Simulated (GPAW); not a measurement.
# Local fields in the dielectric function of ZnSe (Stilleite), part 2 of 2

Wanted: the dielectric function of ZnSe (Stilleite), with cost.

GPAW 26.7.0; LDA and many-body steps on it, plane waves.

So far. Step 4 (ALDA response): The static value is 8.89. Step 5 (RPA response, local-field cutoff (8×8×8 mesh, 60 bands …): The static value is 8.34.

## 5. RPA response, local-field cutoff (8×8×8 mesh, 60 bands, screening to 100 eV, broadening 0.2 eV) (continued)

Level of this step: linear response, RPA, on LDA, plane waves, PAW (GPAW).

The ε₂ has structure finer than the step of the table below, so its rows give means over 2 eV, whole bins alone (the curve runs from 0 to 39.8 eV). Peaks (eV: height): xx, no local fields 1.0: 3.28, 3.2: 7.75, 4.2: 8.92, 5.2: 15.1, 6.4: 9.52; xx, local fields 1.0: 3.25, 2.2: 3.67, 3.2: 7.23, 4.2: 7.86, 5.2: 12.0, 6.4: 7.62.

RPA, broadening 0.2 eV. The ε₂ by photon energy; means over each step:

```tsv
photon energy (eV)	xx, no local fields	xx, local fields
2	2.56	2.39
4	7.07	6.09
6	9.76	7.87
8	4.71	4.19
10	2.14	2.14
12	1.12	1.23
14	0.641	0.682
16	0.506	0.471
18	0.364	0.371
20	0.327	0.372
22	0.221	0.265
24	0.177	0.242
26	0.145	0.203
28	0.105	0.191
30	0.0934	0.164
32	0.0772	0.140
34	0.0651	0.111
36	0.0637	0.0964
38	0.0502	0.0705
```

## 6. RPA response, fewer bands (8×8×8 mesh, 14 bands, screening to 50 eV, broadening 0.2 eV)

run.py reads:

```python
import json
import numpy as np
from gpaw.mpi import world
from gpaw.response.df import DielectricFunction

df = DielectricFunction('full.gpw',
    ecut=50,
    nbands=14,
    eta=0.2,
    frequencies={'type': 'nonlinear', 'domega0': 0.05, 'omega2': 10.0},
    intraband=False,
    txt='df.txt')
res = {'optical': {}, 'eels': []}
for d in 'x':
    y0, y = df.get_dielectric_function(direction=d, xc='RPA', filename=None)
    res['optical'][d] = [y0.real, y0.imag, y.real, y.imag]
res['w'] = df.get_frequencies()
for q_c in []:
    res['eels'].append(df.get_eels_spectrum(q_c=q_c, xc='RPA', filename=None))

if world.rank == 0:
    with open('result.json', 'w') as f:
        json.dump(res, f, default=lambda x: x.tolist())
```

Launch:

```bash
> mpirun -n 4 gpaw python run.py
```

Numbers of over 12 decimals in the logs are rounded to 6 here.

Log:

```text
Using integrator: PointIntegrator
NonLinearFrequencyDescriptor(from 0.000 to 24.869 eV, 246 points)
Nonperiodic BCs:  [False False False]
Using integrator: PointIntegrator
NonLinearFrequencyDescriptor(from 0.000 to 24.869 eV, 246 points)
Nonperiodic BCs:  [False False False]

Calculating chi0 body with:
    Ground state adapter containing:
    Number of spins: 1
    Number of kpoints: 512
    Number of irreducible kpoints: 29
    Number of completely occupied states: 9
    Number of partially occupied states: 9
    Occupied states memory: 1.8984375 M / cpu

[...]
Number of spins: 1
    Number of kpoints: 512
    Number of irreducible kpoints: 29
    Number of completely occupied states: 9
    Number of partially occupied states: 9
    Occupied states memory: 1.8984375 M / cpu

    Linear response parametrization:
    Number of frequency points: 246
    Planewave cutoff: 50.0
    Number of bands: 14
    Number of planewaves: 27
    Broadening (eta): 0.2
Integrating chi0 head and wings.

Symmetries of q_c:
    Direct symmetries (Uq -> q): 24
    Indirect symmetries (TUq -> q): 24
In total 48 allowed symmetries.

  [... matrices ...]
29 groups of equivalent kpoints. 94.3359375% reduction.

Integral kind: spectral function wings
```

Elapsed: 3.8 s, on 4 MPI ranks of Arm Neoverse V1, shared host; peak memory 0.48 GiB; 14 s of CPU time.

Numbers from this step:

| Item | Value |
| --- | --- |
| ε at zero frequency | 8.369 |
| the same without local fields | 9.027 |

## 7. RPA response, scissors (8×8×8 mesh, 60 bands, screening to 50 eV, broadening 0.2 eV)

run.py: that of step 6 with these lines changed.

```diff
@@ -7,3 +7,3 @@
     ecut=50,
-    nbands=14,
+    nbands=60,
     eta=0.2,
@@ -11,2 +11,3 @@
     intraband=False,
+    eshift=1.5,
     txt='df.txt')
```

Launch:

```bash
> mpirun -n 4 gpaw python run.py
```

Log:

```text
Using integrator: PointIntegrator
NonLinearFrequencyDescriptor(from 0.000 to 70.750 eV, 361 points)
Nonperiodic BCs:  [False False False]
Using integrator: PointIntegrator
NonLinearFrequencyDescriptor(from 0.000 to 70.750 eV, 361 points)
Nonperiodic BCs:  [False False False]

Calculating chi0 body with:
    Ground state adapter containing:
    Number of spins: 1
    Number of kpoints: 512
    Number of irreducible kpoints: 29
    Number of completely occupied states: 9
    Number of partially occupied states: 9
    Occupied states memory: 1.8984375 M / cpu

[...]
Number of spins: 1
    Number of kpoints: 512
    Number of irreducible kpoints: 29
    Number of completely occupied states: 9
    Number of partially occupied states: 9
    Occupied states memory: 1.8984375 M / cpu

    Linear response parametrization:
    Number of frequency points: 361
    Planewave cutoff: 50.0
    Number of bands: 60
    Number of planewaves: 27
    Broadening (eta): 0.2
Integrating chi0 head and wings.

Symmetries of q_c:
    Direct symmetries (Uq -> q): 24
    Indirect symmetries (TUq -> q): 24
In total 48 allowed symmetries.

  [... matrices ...]
29 groups of equivalent kpoints. 94.3359375% reduction.

Integral kind: spectral function wings
```

Elapsed: 5.7 s, on 4 MPI ranks; peak memory 1 GiB.

Numbers from this step:

- ε at zero frequency: 6.286
- the same without local fields: 6.819

The static value is 6.29.

## 8. RPA response, more bands than the file holds (8×8×8 mesh, 180 bands, screening to 30 eV, broadening 0.2 eV)

run.py: that of step 7 with these lines changed.

```diff
@@ -6,4 +6,4 @@
 df = DielectricFunction('full.gpw',
-    ecut=50,
-    nbands=60,
+    ecut=30,
+    nbands=180,
     eta=0.2,
@@ -11,3 +11,2 @@
     intraband=False,
-    eshift=1.5,
     txt='df.txt')
```

Launch:

```bash
> mpirun -n 4 gpaw python run.py
```

Log:

```text

--- the script ended with ---
AssertionError: (180, 70)
```

Run time: 12 s. Hardware: 4 MPI ranks; peak memory 0.56 GiB.

The run stopped with an error after 12 s.

The fault put into this input: more bands than the file holds.

## 9. The runs together

Times are wall times on 4 MPI ranks of Arm Neoverse V1, shared host, good to a factor of about two.

```tsv
run	ε(0)	without local fields	time
RPA response	8.48	9.20	23 s
ALDA response	8.89	9.20	8.7 s
RPA response, local-field cutoff (8×8×8 mesh, 60 bands, screening to 100 eV, broadening 0.2 eV)	8.34	9.20	10 s
RPA response, fewer bands (8×8×8 mesh, 14 bands, screening to 50 eV, broadening 0.2 eV)	8.37	9.03	3.8 s
RPA response, scissors (8×8×8 mesh, 60 bands, screening to 50 eV, broadening 0.2 eV)	6.29	6.82	5.7 s
```

## 10. Outcome

```json
{
 "RPA response": "ε(0) 8.48",
 "ALDA response": "ε(0) 8.89",
 "RPA response, local-field cutoff (8×8×8 mesh, 60 bands, screening to 100 eV, broadening 0.2 eV)": "ε(0) 8.34",
 "RPA response, fewer bands (8×8×8 mesh, 14 bands, screening to 50 eV, broadening 0.2 eV)": "ε(0) 8.37",
 "RPA response, scissors (8×8×8 mesh, 60 bands, screening to 50 eV, broadening 0.2 eV)": "ε(0) 6.29"
}
```

**Reading.** In the optical limit the electronic ε(0) is 8.48, against 9.20 without local fields. ALDA response: ε(0) = 8.89. RPA response, local-field cutoff (8×8×8 mesh, 60 bands, screening to 100 eV, broadening 0.2 eV): ε(0) = 8.34. RPA response, fewer bands (8×8×8 mesh, 14 bands, screening to 50 eV, broadening 0.2 eV): ε(0) = 8.37. RPA response, scissors (8×8×8 mesh, 60 bands, screening to 50 eV, broadening 0.2 eV): ε(0) = 6.29. ε(0) converges slowly with a Γ-centred mesh, and this one is not shown settled. Unless a shift is named, the levels are those of the density functional, and only a kernel with a long-range part can bind an exciton.

[Paths, hosts, dates, memory and timing lines, banners, echoed tables and standing remarks are left out of the program output.]

[Logs are printed without paths, hosts, clocks, repeated set-up lines and the standing remarks that a program may print on its own settings, such as how far it seeks lower states.]

[Runs of the session that timed out or met a known fault of the program may be left out.]

[Hosts, paths, dates, database ids (printed as entryN), source tags and the programs' standing remarks are cut or masked in the printed files.]
